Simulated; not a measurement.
# Cost against accuracy in the optics of KMgF3, part 2 of 2

Aim: to see which settings the spectrum of KMgF3 depends on, and what each costs.

DFT, PBE, plane-wave PAW, default files, scalar-relativistic, independent-particle optical response without local fields.

So far, electronic dielectric constant ε∞, mean over x, y and z (by symmetry where fewer were run): step 2 (spectrum) 2.17; step 3 (cell volume -2.0 %) 2.18.

## Step 6: All-electron LAPW

The same functional with all electrons and no frozen core.

This step: DFT, PBE, all-electron LAPW, scalar-relativistic, independent-particle optical response without local fields.

input.yaml reads:

```yaml
crystal:
  lattice:
    - [3.9859, 0.0, 0.0]
    - [0.0, 3.9859, 0.0]
    - [0.0, 0.0, 3.9859]
  atoms:
    - { symbol: K, position: [0.5, 0.5, 0.5] }
    - { symbol: Mg, position: [0.0, 0.0, 0.0] }
    - { symbol: F, position: [0.0, 0.0, 0.5] }
    - { symbol: F, position: [0.0, 0.5, 0.0] }
    - { symbol: F, position: [0.5, 0.0, 0.0] }
kpoints:
  mp_grid: { grid: [6, 6, 6] }
scf:
  occupations: { method: fixed }
hamiltonian:
  xc: pbe
  pseudopotentials: { kind: all_electron, lapw: {} }
output:
  optics:
    e_range: [0, 20]
    de: 0.05
    sigma: 0.15
    nscf_kmesh: { grid: [8, 8, 8] }
    bands: { spectra_wanted_up_to: 20 }
```

On the command line:

```sh
> dft run input.yaml --threads 2 --pin off --max-ram 5120MiB --backend cpu --events-out ev --progress --plain --runs-dir out
```

Numbers of over 12 decimals in the logs are rounded to 6 here.

Output:

```text
[...]
Crystal: 5 atoms, lattice volume = 63.326 Å³
Basis set: ecut = 425.817678 eV, 1237 PW (Γ), exchange–correlation at level 2
Bands: 33, of which v1, the nominal top of the filled ones, is band 27 counted from 1 (26 counted from 0)
[...]
k-points: 20 of 216
[...]
SCF 1 converged in 11 iterations: F = -30000.374600 eV  dr2 = 6.84e-13
[...]
SCF converged after 11 iterations
Free energy (F): -30000.374600 eV
[...]
Fermi energy:    2.976789 eV
[...]
(head of the table of spectra)
# eps_inf(xx yy zz) = 2.110214 2.110214 2.110214
# eps_inf_bands = summed_not_served
# eps_inf_summed_bands(xx yy zz) = 2.110214 2.110214 2.110214
# eps_inf_relative_error = 0.0039
# f_sum_n_eff(xx yy zz) = 21.636275 21.636275 21.636275 of n_electrons = 54.000000
# n_bands = 66
# n_bands_set_by = photon_energy
# valid_up_to_ev = 38.221608
# evaluated_top_ev = 386.700000
```

Wall time 37 s (2 threads of Intel Xeon Platinum 8259CL at 2.50GHz (Skylake/Cascade Lake), shared host); peak memory 0.61 GiB.

Read-outs, printed or worked out from the files:

- electronic dielectric constant ε∞, mean over x, y and z (by symmetry where fewer were run): 2.110
- least direct gap on the mesh: 7.642 eV
- bands summed: 66
- spectra valid up to: 38.22 eV
- electrons in the f-sum: 21.64

The sum runs over mesh points 0.20 Å⁻¹ apart with no interpolation, so peaks are partly noise of the mesh and static values carry its error.

The runs together. Table of Im ε by photon energy; read off at these points:

```
photon energy (eV)  base run  all-electron LAPW
               7.0         0                  0
               8.0     0.315              0.362
               9.0     0.568              0.954
              10.0     0.750              0.900
              11.0      2.11               2.21
              11.5      2.78               2.79
              12.0      1.46               1.34
              13.0      1.63               1.50
              14.0     0.510              0.444
              15.0     0.712              0.726
              16.0      1.35               1.37
              17.0     0.838              0.880
              17.8      2.02               2.07
              18.0      1.58               1.49
              19.0      2.01               1.89
              20.0      3.22               3.41
              21.0      1.53                  -
              21.8      4.83                  -
              22.0      3.41                  -
              23.0     0.659                  -
              23.4      1.89                  -
              24.0     0.694                  -
              25.0     0.651                  -
              26.0     0.630                  -
              27.0     0.507                  -
              28.0     0.421                  -
              29.0     0.370                  -
              30.0     0.507                  -
              31.0     0.420                  -
              32.0     0.332                  -
              33.0     0.172                  -
              34.0     0.191                  -
              35.0      0.21                  -
              36.0     0.196                  -
              37.0     0.184                  -
              38.0     0.190                  -
              39.0     0.209                  -
              40.0     0.229                  -
```

ε∞ goes from 2.17 to 2.11 and the least direct gap hardly moves (7.655 to 7.642 eV), at 1.6 times the base run's time. This run lacks the estimate for the higher bands; the summed bands alone gave 2.14 in the other. Part of this change is the error of a sum at mesh points without interpolation, not the method.

## Step 7: Sum at the mesh points, shifted, 6×6×6

How good is the plain sum over mesh points?

This step: DFT, PBE, plane-wave PAW, default files, scalar-relativistic, independent-particle optical response without local fields.

input.yaml, the sections that differ from step 6:

```yaml
hamiltonian:
  xc: pbe
  pseudopotentials: { kind: paw }
output:
  optics:
    e_range: [0, 40]
    de: 0.05
    sigma: 0.15
    nscf_kmesh: { grid: [6, 6, 6], shift: [0.5, 0.5, 0.5] }
    kdotp_interpolation: "off"
    bands: auto
# crystal, kpoints, scf: as in step 6
```

Output:

```text
[...]
Crystal: 5 atoms, lattice volume = 63.326 Å³
Basis set: ecut = 420 eV, 1237 PW (Γ)
Bands: 25, of which v1, the nominal top of the filled ones, is band 20 counted from 1 (19 counted from 0)
[...]
k-points: 20 of 216
[...]
SCF 1 converged in 9 iterations: F = -5894.700264 eV  dr2 = 2.03e-12
[...]
SCF converged after 9 iterations
Free energy (F): -5894.700264 eV
[...]
Fermi energy:    2.851695 eV
[...]
(head of the table of spectra)
# eps_inf(xx yy zz) = 2.170348 2.170348 2.170348
# eps_inf_bands = all
# eps_inf_summed_bands(xx yy zz) = 2.140106 2.140106 2.140106
# eps_inf_completed(xx yy zz) = 2.170348 2.170348 2.170348
# k_sum = mesh_points (output.optics.kdotp_interpolation: off)
# eps_inf_relative_error = 0.0069
# f_sum_n_eff(xx yy zz) = 23.906198 23.906198 23.906198 of n_electrons = 40.000000
# f_sum_n_eff_momentum_only(xx yy zz) = 19.158046 19.158046 19.158046
# n_bands = 83
# n_bands_set_by = photon_energy
# valid_up_to_ev = 53.280943
# evaluated_top_ev = 128.150000
# all_electron_strengths = true
# band_completion = completed
# lanczos_steps = 5
# wanted_up_to_ev = 38.365516
```

Wall time 5.6 s (2 threads); peak memory 0.38 GiB.

Numbers from this step:

- electronic dielectric constant ε∞, mean over x, y and z (by symmetry where fewer were run): 2.170
- centre of weight of the strongest loss peak in the window: 25.99 eV
- least direct gap on the mesh: 8.038 eV
- bands summed: 83
- spectra valid up to: 53.2809 eV
- electrons in the f-sum: 23.91

The sum runs over mesh points 0.26 Å⁻¹ apart with no interpolation, so peaks are partly noise of the mesh and static values carry its error.

The Im ε has structure finer than the step of the table below, so its rows give means over 1 eV, whole bins alone (the curve runs from 0 to 40 eV). Peaks (eV: height): base run 11.5: 2.78, 13.0: 1.63, 16.3: 1.88, 17.8: 2.02, 20.0: 3.22, 21.8: 4.83, 23.4: 1.89; sum at the mesh points, shifted, 6×6×6 10.9: 2.97, 11.5: 3.34, 16.3: 2.11, 17.8: 2.26, 19.9: 3.52, 20.5: 3.51, 21.5: 4.80.

The runs together. Table of Im ε by photon energy; means over each step:

```
photon energy (eV)  base run  sum at the mesh points, shifted, 6×6×6
                 7    4.7e-4                                       0
                 8     0.277                                   0.278
                 9     0.565                                   0.543
                10     0.785                                   0.753
                11      2.10                                    2.13
                12      1.71                                    1.74
                13      1.33                                    1.33
                14     0.680                                   0.682
                15     0.804                                   0.812
                16      1.24                                    1.24
                17      1.05                                    1.04
                18      1.64                                    1.65
                19      1.93                                    1.96
                20      2.93                                    2.83
                21      2.34                                    2.49
                22      3.12                                    2.98
                23      1.03                                    1.04
                24     0.883                                   0.924
                25     0.724                                   0.723
                26     0.631                                   0.636
                27     0.496                                   0.487
                28     0.419                                   0.429
                29     0.409                                   0.373
                30     0.539                                   0.542
                31     0.423                                   0.441
                32     0.309                                   0.312
                33     0.185                                   0.185
                34     0.194                                   0.196
                35     0.206                                   0.208
                36     0.203                                   0.198
                37     0.188                                   0.201
                38     0.192                                   0.191
                39     0.201                                   0.197
```

ε∞ stays at 2.17, the least direct gap goes from 7.65 to 8.04 eV and the centre of weight of the strongest loss peak goes from 25.9 to 26.0 eV, in 24 % of the base run's time.

## Step 8: Runs side by side

Missteps, static runs and runs along another axis are left out of this table.

Times are for 2 threads of Intel Xeon Platinum 8259CL at 2.50GHz (Skylake/Cascade Lake), shared host. Results by setting:

```
no.                                                       run  electronic dielectric constant ε∞, mean over x, y and z (by symmetry where fewer were run)  least direct gap on the mesh (eV)   time  memory (GiB)
  1                                                  spectrum                                                                                       2.170                              7.655   24 s          0.85
  2                                          strain, x -2.0 %                                                                                       2.181                              7.807   59 s           1.1
  3                           bands of the ground state alone                                                                                       2.007                              7.655   11 s          0.63
  4                       all-electron LAPW (k not converged)                                                                                       2.110                              7.642   37 s          0.61
  5  sum at the mesh points, shifted, 6×6×6 (k not converged)                                                                                       2.170                              8.038  5.6 s          0.38
```

## Step 9: What came out

```yaml
electronic_dielectric_constant_eps_infinity_mean_over_x_y_and_z_by_symmetry_where_fewer_were_run_independent_particles: 2.17
absorption_onset_first_axis_alpha_over_1e4_cm_minus1_or_the_direct_gap_if_that_lies_higher: 7.65 eV
main_peak_of_im_epsilon_first_axis: 21.8 eV
centre_of_weight_of_the_strongest_loss_peak_in_the_window_first_axis: 25.9 eV
```

What this shows: ε∞, missteps apart, moves most in “bands of the ground state alone, against the summed bands alone” (-6 %) and “all-electron LAPW, against the summed bands alone” (-2 %, partly through the sum over k). It changes by under 1 % in “strain, x -2.0 %” and “sum at the mesh points, shifted, 6×6×6”. Lines 0.15 eV wide carry a tail of absorption under the direct gap, past the threshold already at 7.61 eV. Across the runs of step 8 the electronic dielectric constant ε∞, mean over x, y and z (by symmetry where fewer were run) runs from 2.01 (bands of the ground state alone) to 2.18 (strain, x -2.0 %), while the wall time spans a factor of 10. Excitons and phonon-assisted transitions are missing, and so are local fields; PBE gaps are as a rule too small, which pulls the onset down and ε∞ up. In the base run ε includes the program's bounded estimate of what the bands above those summed add.

[Logs are printed without paths, hosts, clocks, repeated set-up lines and the standing remarks that a program may print on its own settings, such as how far it seeks lower states.]

[Hosts, paths, dates, database ids (printed as entryN), source tags and the programs' standing remarks are cut or masked in the printed files.]
